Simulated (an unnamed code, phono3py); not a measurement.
# KCl (Sylvite): lattice thermal conductivity, full xx against temperature, fitted and tested on a withheld row

System: KCl (Sylvite), 1 K and 1 Cl in the cell, space group Fm-3m. Cell as run: a = 4.297, b = 4.297, c = 4.297 Å, angles 60.0, 60.0, 60.0°, 2 atoms. From the study “KCl (Sylvite, Fm-3m): lattice thermal conductivity”.

Method: DFT LDA, scalar-relativistic, plane waves, PAW (unnamed code). Settings shared by all rows: cutoff 420 eV, 6×6×6 k-mesh, fixed occupations, third order supercell 3×3×3, pair cutoff 4.447 Å, distances inside cutoff 2, atoms in the supercell 54, q-mesh of the transport sums 17×17×17, isotopes natural, dipole term asked on, 6×6×6 q-mesh. The program's warnings: rigid motions undeclared. A measured thermal conductivity near room temperature is 7.1 W/m/K (arXiv:1611.05714); the calculated 14.1 W/m/K differs by +98 %. The relaxed cell is 10 % smaller in volume than the database cell, which stiffens most phonons and usually raises κ; no run here tested that. Four-phonon, defect and boundary scattering, which are left out, would lower the calculated value; thermal expansion is left out too. The conductivities include the coherence part between close branches; the shares for grains, isotopes, branches and paths are of the relaxation-time populations alone.

The table, with one value held back:

```csv
temperature (K),"lattice thermal conductivity, full xx (W/m/K)"
100,37.66
150,26.32
200,20.35
300,14.06
400,?
500,8.74
600,7.37
800,5.63
```

Q: Choose a law, fit it, and give the withheld lattice thermal conductivity, full xx (temperature = 400 K).

**Law.** When phonons scatter mainly on other phonons, their number grows with T and κ falls roughly as 1/T at high temperature, a straight line of ln κ against ln T. Only rows from 300 K up are used. In symbols, ln κ = c0 + c1 ln T, with lattice thermal conductivity, full xx in W/m/K.

**Fit.** Least squares on 4 rows: the means are 6.24998 for ln T and 2.13417 for ln κ; the sums about the means are Sxx = 0.510044 and Sxy = -0.47585. So c1 = Sxy/Sxx = -0.93296 and c0 = 2.13417 − c1 × 6.24998 = 7.9651.

```csv
temperature (K),ln T,ln κ,computed,fit,computed − fit
300,5.7038,2.6433,14.06,14.065,-0.005
500,6.2146,2.1679,8.74,8.733,0.007
600,6.3969,1.9974,7.37,7.367,0.003
800,6.6846,1.7281,5.63,5.633,-0.003
```

The exponent is c1 = -0.933, against −1 for the simple law.

**Prediction.** At temperature = 400 K, ln T = 5.9915, the fit gives ln κ = 2.3753, so the law predicts 10.754 W/m/K. The computed value is 10.77 W/m/K, 0.016 above the prediction (0.1 % of it). The row lies between fitted rows, so this is an interpolation.

Cost of the run (unnamed code, finite-displacement phonons and thermal conductivity, LDA, KCl, 2 atoms in the unit cell, k-mesh 6×6×6, cutoff 420 eV, q-mesh 6×6×6, third-order supercell 3×3×3, dense mesh 17×17×17): 35 min of wall time on 4 threads of Arm Neoverse V1, shared host.

[Logs are printed without paths, hosts, clocks, repeated set-up lines and the standing remarks that a program may print on its own settings, such as how far it seeks lower states.]

[Hosts, paths, dates, database ids (printed as entryN), source tags and the programs' standing remarks are cut or masked in the printed files.]

[A step with changed settings may run another functional than the one named; its input shows which.]
